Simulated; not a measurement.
# ZnGa2S4 (P-42m):Bi_Zn, thermodynamic levels from a 56-atom cell

Wanted: the transition levels of a substitutional impurity in ZnGa2S4 (P-42m), from a cell of 56 host atoms with 1 Zn taken out and 1 Bi put in.

Main program and level: unnamed code; place-levels on PBEsol runs: charge-transition levels and formation energies with image-charge correction and potential alignment at the atomic sites.

**1. The starting structure**

The cell holds 56 atoms: 7 Zn, 16 Ga, 32 S and 1 Bi. Cell: a = 10.316 Å, b = 10.316 Å, c = 10.649 Å, α = 90.0°, β = 90.0°, γ = 90.0°. It derives from ZnGa2S4 (space group P-42m). Nearest the centre at fractional (0.500, 0.500, 0.500): Bi50 at 0.00 Å, S34 at 2.32 Å, S21 at 2.32 Å, S11 at 2.32 Å, S54 at 2.32 Å, Ga30 at 3.71 Å, Ga37 at 3.71 Å, Ga24 at 3.71 Å.

Coordinates:

```xyz
56
Lattice="10.3158 0.0000 0.0000 0.0000 10.3158 0.0000 0.0000 0.0000 10.6494" Properties=species:S:1:pos:R:3 pbc="T T T"
Zn    0.0000    0.0000    0.0000
Ga    0.0000    2.5790    2.6623
Ga    2.5790    0.0000    2.6623
S     3.7887    3.7887    1.2783
S     1.3692    1.3692    1.2783
S     1.3692    3.7887    4.0464
S     3.7887    1.3692    4.0464
Zn    0.0000    0.0000    5.3247
Ga    0.0000    2.5790    7.9870
Ga    2.5790    0.0000    7.9870
S     3.7887    3.7887    6.6030
S     1.3692    1.3692    6.6030
S     1.3692    3.7887    9.3710
S     3.7887    1.3692    9.3710
Zn    0.0000    5.1579    0.0000
Ga    0.0000    7.7369    2.6623
Ga    2.5790    5.1579    2.6623
S     3.7887    8.9466    1.2783
S     1.3692    6.5271    1.2783
S     1.3692    8.9466    4.0464
S     3.7887    6.5271    4.0464
Zn    0.0000    5.1579    5.3247
Ga    0.0000    7.7369    7.9870
Ga    2.5790    5.1579    7.9870
S     3.7887    8.9466    6.6030
S     1.3692    6.5271    6.6030
S     1.3692    8.9466    9.3710
S     3.7887    6.5271    9.3710
Zn    5.1579    0.0000    0.0000
Ga    5.1579    2.5790    2.6623
Ga    7.7369    0.0000    2.6623
S     8.9466    3.7887    1.2783
S     6.5271    1.3692    1.2783
S     6.5271    3.7887    4.0464
S     8.9466    1.3692    4.0464
Zn    5.1579    0.0000    5.3247
Ga    5.1579    2.5790    7.9870
Ga    7.7369    0.0000    7.9870
S     8.9466    3.7887    6.6030
S     6.5271    1.3692    6.6030
S     6.5271    3.7887    9.3710
S     8.9466    1.3692    9.3710
Zn    5.1579    5.1579    0.0000
Ga    5.1579    7.7369    2.6623
Ga    7.7369    5.1579    2.6623
S     8.9466    8.9466    1.2783
S     6.5271    6.5271    1.2783
S     6.5271    8.9466    4.0464
S     8.9466    6.5271    4.0464
Bi    5.1579    5.1579    5.3247
Ga    5.1579    7.7369    7.9870
Ga    7.7369    5.1579    7.9870
S     8.9466    8.9466    6.6030
S     6.5271    6.5271    6.6030
S     6.5271    8.9466    9.3710
S     8.9466    6.5271    9.3710
```

Screening for the image-charge correction: ε∞ = (6.37, 6.37, 6.30), ε0 = (9.81, 9.81, 9.20), computed on the host (DFPT, PBEsol).

The cell's shortest repeat is 10.3 Å.

**2. The runs of each charge state**

A transition level is the Fermi level at which two charge states cost the same, so each charge needs its own total energy, at its own relaxed structure.

Each atom starts 0.03 Å or so off its site in a random direction: a symmetric start keeps its symmetry, and would miss off-centre moves and Jahn–Teller distortions. Forces are taken at the zone centre alone. The cell holds 1 electron more than the neutral one, with a uniform background that keeps it neutral on the whole.

One state's input; the others differ in charge, spin, start and seed, and in occupations where the table says so.

The input, qm1.relax/input.yaml:

```yaml
crystal:
  lattice:
    - [5.15790127, 0.0, 0.0]
    - [0.0, 5.15790127, 0.0]
    - [0.0, 0.0, 5.32468089]
  atoms:
    - { symbol: Zn, position: [0.0, 0.0, 0.0] }
    - { symbol: Ga, position: [0.0, 0.5, 0.5] }
    - { symbol: Ga, position: [0.5, 0.0, 0.5] }
    - { symbol: S, position: [0.73454701, 0.73454701, 0.24007607] }
    - { symbol: S, position: [0.26545299, 0.26545299, 0.24007607] }
    - { symbol: S, position: [0.26545299, 0.73454701, 0.75992393] }
    - { symbol: S, position: [0.73454701, 0.26545299, 0.75992393] }
  supercell: [2, 2, 2]
  defects: [{ substitution: { at: 49, symbol: Bi } }]
total_charge: -1
basis:
  ecutwfc: 420
  xc_grid: 2
hamiltonian:
  xc: pbesol
kpoints:
  mp_grid: { grid: [1, 1, 1] }
scf:
  occupations: { method: fixed }
  max_iter: 100
output:
  forces: true
  charged_corrections: { epsilon: [6.37, 6.37, 6.3], static_epsilon: [9.81, 9.81, 9.2] }
relax:
  f_tol: 0.01
  max_steps: 80
  random_displacement: { amplitude: 0.03, seed: 817 }
checkpoint:
  write: "../qm1.relax.run"
  compress: false
  write_wavefunctions: true
  write_every: 100000
```

Started as:

```bash
> dft run input.yaml --threads 4 --pin off --max-ram 6594MiB --backend cpu --events-out ev --progress --plain --runs-dir out
```

The relaxed structure is kept and the sampling changed to a 2×2×2 shifted mesh.

The run of this state that the levels use, under PBEsol:

The input, qm1.point/input.yaml:

```yaml
crystal:
  checkpoint: "../qm1.relax.run"
  host: checkpoint
total_charge: -1
basis:
  ecutwfc: 420
  xc_grid: 2
hamiltonian:
  xc: pbesol
kpoints:
  mp_grid: { grid: [2, 2, 2], shift: [0.5, 0.5, 0.5] }
scf:
  occupations: { method: fermi_dirac, width: 0.01 }
  max_iter: 100
output:
  forces: true
  eigenvalues: true
  charged_corrections:
    epsilon: [6.37, 6.37, 6.3]
    static_epsilon: [9.81, 9.81, 9.2]
    defect_position: [0.5, 0.5, 0.5]
  eigenstates: { localisation: true }
  populations: true
  band_densities: [{ bands: [v1, v1] }, { bands: [c1, c1] }]
  write_density: true
  write_potential: true
  volumetric_format: npy
  elf: true
checkpoint:
  read: "../qm1.relax.run"
  write: "../qm1.point.run"
  compress: false
  write_wavefunctions: false
  write_every: 100000
```

Relaxations under PBEsol at the zone centre alone; times on 4 threads of Arm Neoverse V1, shared host:

```csv
charge,moment (μB),occupations,outcome,steps,largest displacement against the far atoms (Å),time
−1,0,fixed,converged,6,0.33,48 s
0,1,fixed,converged,6,0.33,89 s
+1,0,fixed,converged,6,0.33,47 s
```

Single points under PBEsol at a 2×2×2 shifted mesh; times on 4 threads of Arm Neoverse V1, shared host:

```csv
charge,moment (μB),occupations,outcome,time
−1,0,fermi-dirac,converged,2.1 min
0,1,fermi-dirac,converged,4.5 min
+1,0,fermi-dirac,converged,2.3 min
```

Distances (Å) from Bi50 to the nearest atoms after relaxation with PBEsol:

```csv
charge,moment (μB),1.,2.,3.,4.,5.,6.
−1,0,S 2.65,S 2.65,S 2.65,S 2.65,Ga 3.81,Ga 3.81
0,1,S 2.65,S 2.65,S 2.65,S 2.65,Ga 3.81,Ga 3.81
+1,0,S 2.65,S 2.65,S 2.65,S 2.65,Ga 3.81,Ga 3.81
```

**3. Levels against the band edges, PBEsol**

A charged cell interacts with its images and the background, and its potential has another zero than the host's. place-levels removes the first by a point-charge model, screened by the static dielectric constant since the ions have relaxed around the charge, and the second by comparing potentials at atoms far from the defect.

The host is a run of the defect-free crystal in the same cutoffs, grids and k-points, so that basis and sampling errors cancel in part in the differences. The host is run in a cell of 7 atoms on a matching mesh. Its band edges are searched through the zone by a band path, so the gap is smaller than, or equal to, that on the mesh. Chemical potentials are energies per atom of Zn (hcp) and Bi (A7 rhombohedral), run with the same functional and cutoff.

The input, levels.point.yaml:

```yaml
host:
  run: host.point.run
states: [qm1.point.run, q0_M1.point.run, qp1.point.run]
geometry_from:
  qm1.point.run: qm1.relax.run
  q0_M1.point.run: q0_M1.relax.run
  qp1.point.run: qp1.relax.run
  host.point.run: host.relax.run
chemical_potentials:
  Zn:
    energy: -3280.903852
    dataset: "<sha256 of the dataset>"
  Bi:
    energy: -12242.003205
    dataset: "<sha256 of the dataset>"
```

Started as:

```bash
> dft place-levels levels.point.yaml -- --threads 4 --pin off --max-ram 6594MiB
```

Numbers of over 12 decimals in the logs are rounded to 6 here.

The program printed:

```text
[... repeated set-up lines and file paths are left out, and long positions are rounded to six places ...]
(+1/0) 2.030 eV above the valence edge (+2.338 eV without the band-filling correction), 0.000 eV under the conduction edge
(0/-1) 2.030 eV above the valence edge (+2.662 eV without the band-filling correction), 0.000 eV under the conduction edge
formation energy of charge +1: +1.472 eV with the Fermi level at the valence edge
formation energy of charge 0: +3.502 eV with the Fermi level at the valence edge
formation energy of charge -1: +5.533 eV with the Fermi level at the valence edge
  edges by pbesol, gap 2.030 eV; the host is sampled to repeats of 29.18 Å
  the defect's cells are sampled to repeats of 29.18 Å, like sampling
  charge +1: -123462.0701 eV with its correction of +0.430 eV, at epsilon [9.81, 9.81, 9.2], aligned at sites: +0.2261 eV, mean over 31 atomic sites at or beyond 5.16 Å from the defect at [0.5000, 0.5000, 0.5000], with -0.000069 for the charge's moments and [...]
  charge 0: +0.000 eV for its dipole among its images, +0.000 omitted
  states[1] (q0_M1.point.run): levels filled in part (TS 0.002 eV): its energy is of no whole electron's
  charge -1: -123445.6492 eV with its correction of -0.152 eV, at epsilon [9.81, 9.81, 9.2], aligned at sites: +0.3561 eV, mean over 31 atomic sites at or beyond 5.16 Å from the defect at [0.5000, 0.5000, 0.5000], with +0.000000 for the charge's moments and [...]
  states[0] (qm1.point.run): levels filled in part (TS 0.004 eV): its energy is of no whole electron's
  of states[2] (qp1.point.run): how wide its charge is, is not read beside other atoms or cores, and a band state would take no correction. [...]
  of states[1] (q0_M1.point.run): a band-filling correction moves a carrier to the host's band edge, which changes its energy by -0.308 eV; [...]
  of states[0] (qm1.point.run): how wide its charge is, is not read beside other atoms or cores, and a band state would take no correction. [...]
```

Wall time 0.21 s (4 threads of Arm Neoverse V1, shared host).

Levels between the charges placed, in eV above the valence top:

```csv
,gap (eV),(+1/0),(0/−1)
PBEsol,2.03,2.03,2.03
```

Corrections by state:

```csv
charge,moment (μB),image terms and alignment (eV),band filling (eV),ε used,"over the lowest of its charge, as the program ranks them, band filling apart (eV)"
+1,0.0,0.430,-,"principal values (9.20, 9.81, 9.81)",0.000
0,1.0,0.000,-0.308,-,0.000
−1,0.0,-0.152,-0.939,"principal values (9.20, 9.81, 9.81)",0.000
```

From the program's caveats on the states, each cut to its opening words:

- charge +1, −1: how wide its charge is, is not read beside other atoms or cores, and a band state would take no correction
- charge +1: its displacements don't fall off away from the defect: farther atoms stand 0.041 Å off the host's places
- charge 0 (1 μB): a band-filling correction moves a carrier to the host's band edge, which changes its energy by -0.308 eV
- charge 0 (1 μB): its sublattices stand up to 0.0065 Å off the host's, which by the two runs' forces adds about -0.01 eV to its energy against the host's, and moves the band [...]
- charge 0 (1 μB): its displacements don't fall off away from the defect: farther atoms stand 0.045 Å off the host's places
- charge −1: a band-filling correction moves a carrier to the host's band edge, which changes its energy by -0.939 eV
- charge −1: its alignment with the host at atomic sites is doubtful: the mean over the far sites moves by -0.0594 eV from their farther parts to their nearer, more than [...]
- charge −1: the host's ions (past the first shell or, of a walk that freed a part, those that it held) aren't shown at rest: they stand up to 0.107 Å off their sites, 3.71 [...]
- charge −1: its sublattices stand up to 0.0092 Å off the host's, which by the two runs' forces adds about -0.01 eV to its energy against the host's, and moves the band [...]
- charge −1: its displacements don't fall off away from the defect: farther atoms stand 0.047 Å off the host's places

Chemical potentials of the elements' reference phases, run alike. Formation energy by charge state (elemental references; gap 2.03 eV):

```csv
charge,at valence top (eV),at conduction bottom (eV),correction included (eV)
+1,1.47,3.50,0.43
0,3.50,3.50,-0.31
−1,5.53,3.50,-1.09
```

```csv
Fermi level (eV),lowest formation energy (eV)
0.00,1.47
0.18,1.66
0.37,1.84
0.55,2.02
0.74,2.21
0.92,2.39
1.11,2.58
1.29,2.76
1.48,2.95
1.66,3.13
1.85,3.32
2.03,3.50
```

Transition levels lie at 2.03 eV (+1/0) above the valence top.

**4. Effect of the sampling**

The relaxations' own energies give the levels at their sampling, for comparison.

The input, levels.relax_mesh.yaml:

```yaml
host:
  run: host.relax.run
states: [qm1.relax.run, q0_M1.relax.run, qp1.relax.run]
chemical_potentials:
  Zn:
    energy: -3280.903852
    dataset: "<sha256 of the dataset>"
  Bi:
    energy: -12242.003205
    dataset: "<sha256 of the dataset>"
```

Started as:

```bash
> dft place-levels levels.relax_mesh.yaml -- --threads 4 --pin off --max-ram 6594MiB
```

The program printed:

```text
(+1/0) 1.816 eV above the valence edge, 0.199 eV under the conduction edge
[...]
formation energy of charge +1: +1.275 eV with the Fermi level at the valence edge
formation energy of charge 0: +3.090 eV with the Fermi level at the valence edge
formation energy of charge -1: +5.121 eV with the Fermi level at the valence edge
  edges by pbesol, gap 2.014 eV; the host is sampled to repeats of 10.32 Å
[... the lines on each state left out ...]
```

Run time: 0.11 s. Hardware: 4 threads.

Levels between neighbouring charges, in eV above the valence top:

```csv
,gap (eV),(+1/0),(0/−1)
the zone centre alone,2.01,1.82,2.03
a 2×2×2 shifted mesh,2.03,2.03,2.03
```

Going from the zone centre alone to a 2×2×2 shifted mesh moves formation energies against the elements by up to 0.41 eV; band-filling terms, which differ between samplings, are in these energies.

**5. Summary of results**

```json
{
 "gap of the host": "2.03 eV (PBEsol)",
 "level (plus 1/0)": "2.03 eV above the valence top, at the conduction bottom (2.34 eV above the valence top without the band-filling term)",
 "level (0/minus 1)": "2.03 eV above the valence top, at the conduction bottom (2.66 eV above the valence top without the band-filling term)",
 "lowest of the charges placed, just above the valence top (0.02 eV)": "+1",
 "lowest of the charges placed, just below the conduction bottom (0.02 eV)": "+1",
 "lowest formation energy at mid-gap of the charges run, elemental references": "2.49 eV"
}
```

**Reading.** Of the charges placed (−1, 0 and +1), +1 is the lowest from 0.02 eV above the valence top to 0.02 eV below the conduction bottom, a gap of 2.03 eV. Charges above +1 were not placed, so these runs say nothing of levels that involve them. States placed: +1 at 0 μB; 0 at 1 μB; −1 at 0 μB. Other spin states or structures, where not listed, weren't placed. The program finds carriers beyond a band edge of the host and adds a band-filling term at charge −1 (-0.94 eV) and 0 (-0.31 eV); steps to such a charge show no bound level, and a defect level inside a band would be read the same way. Bi is taken at its element; compounds, which aren't counted here, bound the chemical potentials and would shift these formation energies. Going from the zone centre alone to a 2×2×2 shifted mesh moves formation energies against the elements by up to 0.41 eV; band-filling terms, which differ between samplings, are in these energies. The program doubts the alignment of potentials for at least one state, a sign that the cell is small. Limits: PBEsol makes the gap too small and tends to spread out bound carriers; spin–orbit coupling, which can matter with heavy atoms, is left out; force components of up to 0.21 eV/Å remain in a run at the final settings.

[Logs are printed without paths, hosts, clocks, repeated set-up lines and the standing remarks that a program may print on its own settings, such as how far it seeks lower states.]

[Hosts, paths, dates, database ids (printed as entryN), source tags and the programs' standing remarks are cut or masked in the printed files.]

[Where a table of states has a column of steps, it counts the stored structures, which are thinned; the runs took as many ionic steps or more.]

[A defect's name tells the site on which it was built; relaxed atoms can leave that site.]

[For some hosts the program warned that the k-mesh of the response run may be too coarse for force constants and the static dielectric constant; such warnings are not shown here.]
